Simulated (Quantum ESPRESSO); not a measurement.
# Sn K ELNES/XANES of SnP (Fm-3m) from DFT, part 4 of 4

Aim: the near-edge shape at the Sn K edge of SnP (Fm-3m), and what the core hole does to it.

Quantum ESPRESSO 7.5; X-ray absorption near-edge structure, plane-wave PAW LDA, one-electron final states by a Lanczos continued fraction.

So far. Step 7 (Spectrum with XCH, Sn atom 1): Main maxima below 30 eV (height): 5.4 eV (1.10).  Step 10 (Spectrum with FCH, Sn atom 1): Against the first run the r.m.s. difference is 2 %. The highest intensity below 24 eV stays at 5.4 eV.

**14. Supercell with XCH, Sn atom 1**

Level of this step: plane-wave PAW DFT, LDA, scalar-relativistic, self-consistent field (Quantum ESPRESSO).

Another set-up is tried: mixing parameter to 1.5 and limit of SCF steps to 50.

Input file scf.in:

```
&control
   calculation='scf', prefix='x', pseudo_dir='../pp', outdir='tmp', tprnfor=.true.
/
&system
   ibrav=0, nat=8, ntyp=3, nbnd=48
   ecutwfc=47, ecutrho=280
   occupations='smearing', smearing='mv', degauss=0.015
/
&electrons
   conv_thr=8.0e-08, electron_maxstep=50
   mixing_beta=1.5
/
ATOMIC_SPECIES
Sn0 1.0 Sn.lda-dn-kjpaw-1sch.UPF
Sn 1.0 Sn.lda-dn-kjpaw.UPF
P 1.0 P.lda-nl-kjpaw.UPF
CELL_PARAMETERS angstrom
  0.00000000 0.00000000 5.55867269
  5.55867269 0.00000000 0.00000000
  0.00000000 5.55867269 0.00000000
ATOMIC_POSITIONS crystal
Sn0  0.50000000 0.50000000 0.50000000
Sn   0.50000000 0.00000000 0.00000000
Sn   0.00000000 0.00000000 0.50000000
Sn   0.00000000 0.50000000 0.00000000
P    0.00000000 0.00000000 0.00000000
P    0.00000000 0.50000000 0.50000000
P    0.50000000 0.50000000 0.00000000
P    0.50000000 0.00000000 0.50000000
K_POINTS automatic
5 5 5 0 0 0
```

Command:

```sh
$ OMP_NUM_THREADS=1 mpirun --oversubscribe --bind-to none -np 4 pw.x -nk 4 -in scf.in > scf.out
```

Output:

```text
     [... banner and references ...]
[banner, memory and clock lines left out]
using ibrav=0 with symmetry is DISCOURAGED, use correct ibrav instead

     G-vector sticks info

     bravais-lattice index     =            0
     lattice parameter (alat)  =      10.5044  a.u.
     unit-cell volume          =    1159.0706 (a.u.)^3
     number of atoms/cell      =            8
     number of atomic types    =            3
[...]
atom    1 type  1   force =     0.00000000    0.00000000    0.00000000
     atom    2 type  2   force =     0.00000000    0.00000000    0.00000000
     atom    3 type  2   force =     0.00000000    0.00000000    0.00000000
[...]
atom    7 type  3   force =     0.00000000    0.00000000    0.00000000
     atom    8 type  3   force =     0.00000000    0.00000000    0.00000000

     Total force =     0.000000     Total SCF correction =     0.000000

     XML data file, charge density, pseudopotentials, collected wavefunctions
[key lines of the parts left out:]
!    total energy              =   -1931.23720422 Ry
the Fermi energy is    10.2960 ev
convergence has been achieved in  11 iterations
```

Wall time 20 s (4 MPI ranks of Intel Xeon Platinum 8488C (Sapphire Rapids), shared host); peak memory 0.22 GiB; 81 s of CPU time.

The risk here was that mixing_beta is above one, yet the run reaches the same energy as before to within 5 meV: the setting changed the path, not the result.

**15. Spectrum with XCH, Sn atom 1**

Another set-up is tried: mixing parameter to 1.5 and limit of SCF steps to 50.

Input file xspectra.in:

```
&input_xspectra
   calculation='xanes_dipole', edge='K'
   prefix='x', outdir='tmp', xiabs=1, xe0=10.296
   xonly_plot=.false., x_save_file='xanes.sav'
   xniter=3000, xcheck_conv=20, xerror=0.005
   xcoordcrys=.false., xepsilon(1)=1, xepsilon(2)=0, xepsilon(3)=0
/
&plot
   xnepoint=501, xemin=-10, xemax=70, terminator=.true., cut_occ_states=.true.
   xgamma=0.4
/
&pseudos
   filecore='../Sn.wfc'
/
&cut_occ
   cut_desmooth=0.1, cut_stepl=0.05, cut_stepu=0.05, cut_ierror=1e-5
/
3 3 3 0 0 0
```

Command:

```sh
$ OMP_NUM_THREADS=1 mpirun --oversubscribe --bind-to none -np 4 xspectra.x -nk 4 -in xspectra.in > xspectra.out
```

Output:

```text
     [... banner and references ...]
Reading input_file

     calculation: xanes_dipole

     xepsilon  [cartesian coordinates]:   1.000000   0.000000   0.000000

     xonly_plot: FALSE
        => complete calculation: Lanczos + spectrum plot

     filecore (core-wavefunction file): ../Sn.wfc

     main plot parameters:
        cut_occ_states: TRUE
        gamma_mode:  constant
        -> using xgamma [eV]:  0.40
        xemin [eV]: -10.00
        xemax [eV]:  70.00
        xnepoint:  501
        xe0 [eV]:  10.296000 (energy zero read in input file)

[...]
x_save_file name:
     ->  xanes.sav
     x_save_file version:  2

     ... End STEP 1 ...

     ... Begin STEP 2 ...

     The spectrum is calculated using the following parameters:
        xe0 [eV]:   10.2960
        the occupied states are elimintate from the spectrum
        xemin [eV]: -10.00
        xemax [eV]:  70.00
        xnepoint:  501
        constant broadening parameter [eV]:    0.400
        Core level energy [eV]: -0.2920E+05
         (from electron binding energy of neutral atoms in X-ray data booklet)

     Cross-section successfully written in xanes.dat

     ... End STEP 2 ...

                                END JOB XSpectra
```

Elapsed: 15 s, on 4 MPI ranks; peak memory 0.15 GiB; 60 s of CPU time.

The field is the same as before. This run also has another mesh (3×3×3 against 4×4×4), so the 3 % r.m.s. difference can't be laid on the changed setting alone. The highest intensity below 24 eV goes from 5.4 eV (1.10) to 5.2 eV (1.11).

**16. With and without the hole**

Both curves are counted from their own zero, so only the shift of weight within the empty states shows.

```csv
E (eV),no hole,XCH
-2.0,0.43,0.47
-1.0,0.52,0.57
0.0,0.62,0.69
1.0,0.73,0.81
2.0,0.84,0.93
3.0,0.93,1.02
4.0,1.00,1.08
5.0,1.05,1.10
6.0,1.08,1.10
7.0,1.10,1.07
8.0,1.09,1.04
9.0,1.08,1.02
10.0,1.06,1.00
11.0,1.04,1.00
12.0,1.03,0.99
13.0,1.02,1.00
14.0,1.01,1.00
15.0,1.02,1.00
16.0,1.02,1.01
17.0,1.03,1.01
18.0,1.03,1.00
19.0,1.02,0.98
20.0,1.00,0.96
21.0,0.98,0.95
22.0,0.96,0.94
23.0,0.94,0.94
24.0,0.94,0.96
25.0,0.95,0.98
26.0,0.97,1.01
27.0,1.00,1.04
28.0,1.02,1.06
29.0,1.04,1.07
30.0,1.05,1.09
31.0,1.05,1.10
32.0,1.06,1.11
```

With each curve scaled to its own mean, the area from −2 to 6 eV with the hole is 7.0 against 6.5, and the centre of weight from −1 to 20 eV moves by -0.2 eV (first and strongest maxima below 20 eV: 7.3 eV (1.10) and 17.5 eV (1.03) without the hole, 5.4 eV (1.10) with it), a small effect on these measures.

**17. Runs not followed above**

These runs aren't followed: redraws of a spectrum that repeat one shown, runs with a planted fault or a state judged unsound, or a program's part that gave no sound spectrum.

| program | step | status | elapsed |
| --- | --- | --- | --- |
| Quantum ESPRESSO | no core hole, redrawn | converged | 4.3 s |
| Quantum ESPRESSO | spectrum with XCH, redrawn | converged | 1.5 s |

**18. Summary of results**

```yaml
absorber_and_edge: Sn K, atom 1 of the ground-state input (counted from 1)
surroundings: 6 P at 2.78 Å (octahedral, site symmetry m-3m)
highest_intensity_below_24_ev: 5.4 eV above the zero, height 1.10
```

**Reading.** The Sn K edge of atom 1, with 6 P at 2.78 Å (octahedral, site symmetry m-3m), has its highest intensity of the first 24 eV at 5.4 eV above the zero, 1.1 times the mean level of the first 20 eV (Lorentzian half width 4.25 eV (not a setting of the program: the run's 0.4 eV curve was folded afterwards with a further Lorentzian)). With each curve scaled to its own mean, the area from −2 to 6 eV with the hole is 7.0 against 6.5, and the centre of weight from −1 to 20 eV moves by -0.2 eV (first and strongest maxima below 20 eV: 7.3 eV (1.10) and 17.5 eV (1.03) without the hole, 5.4 eV (1.10) with it), a small effect on these measures. Changing the core hole to FCH alters the shape by 2 % r.m.s., so the result is insensitive to this choice. A cell with holes 3.9 Å apart changes the curve by 1 % r.m.s. (1 % after the best shift). The primitive cell holds an odd number of electrons, so a spin-paired run has to come out metallic; that is right for a metal, but some such compounds are magnetic or distorted insulators. The holes are only 5.6 Å apart, so the shape is probably not converged with cell size; no larger cell was run here. The structure is a computed Materials Project entry and may be a hypothetical form.

[Banner, clock and machine lines of the logs are left out without a mark of their own.]

[Logs are printed without paths, hosts, clocks, repeated set-up lines and the standing remarks that a program may print on its own settings, such as how far it seeks lower states.]

[Hosts, paths, dates, database ids (printed as entryN), source tags and the programs' standing remarks are cut or masked in the printed files.]

[Lists of maxima count a maximum above −3 eV only where it reaches 4 % of the highest in the window and stands out from its surroundings by 2 % of it (1.5 % where it reaches 55 %); shoulders and weaker maxima are passed over, and of the rest the first, up to two pre-edge ones and the few strongest are named.]
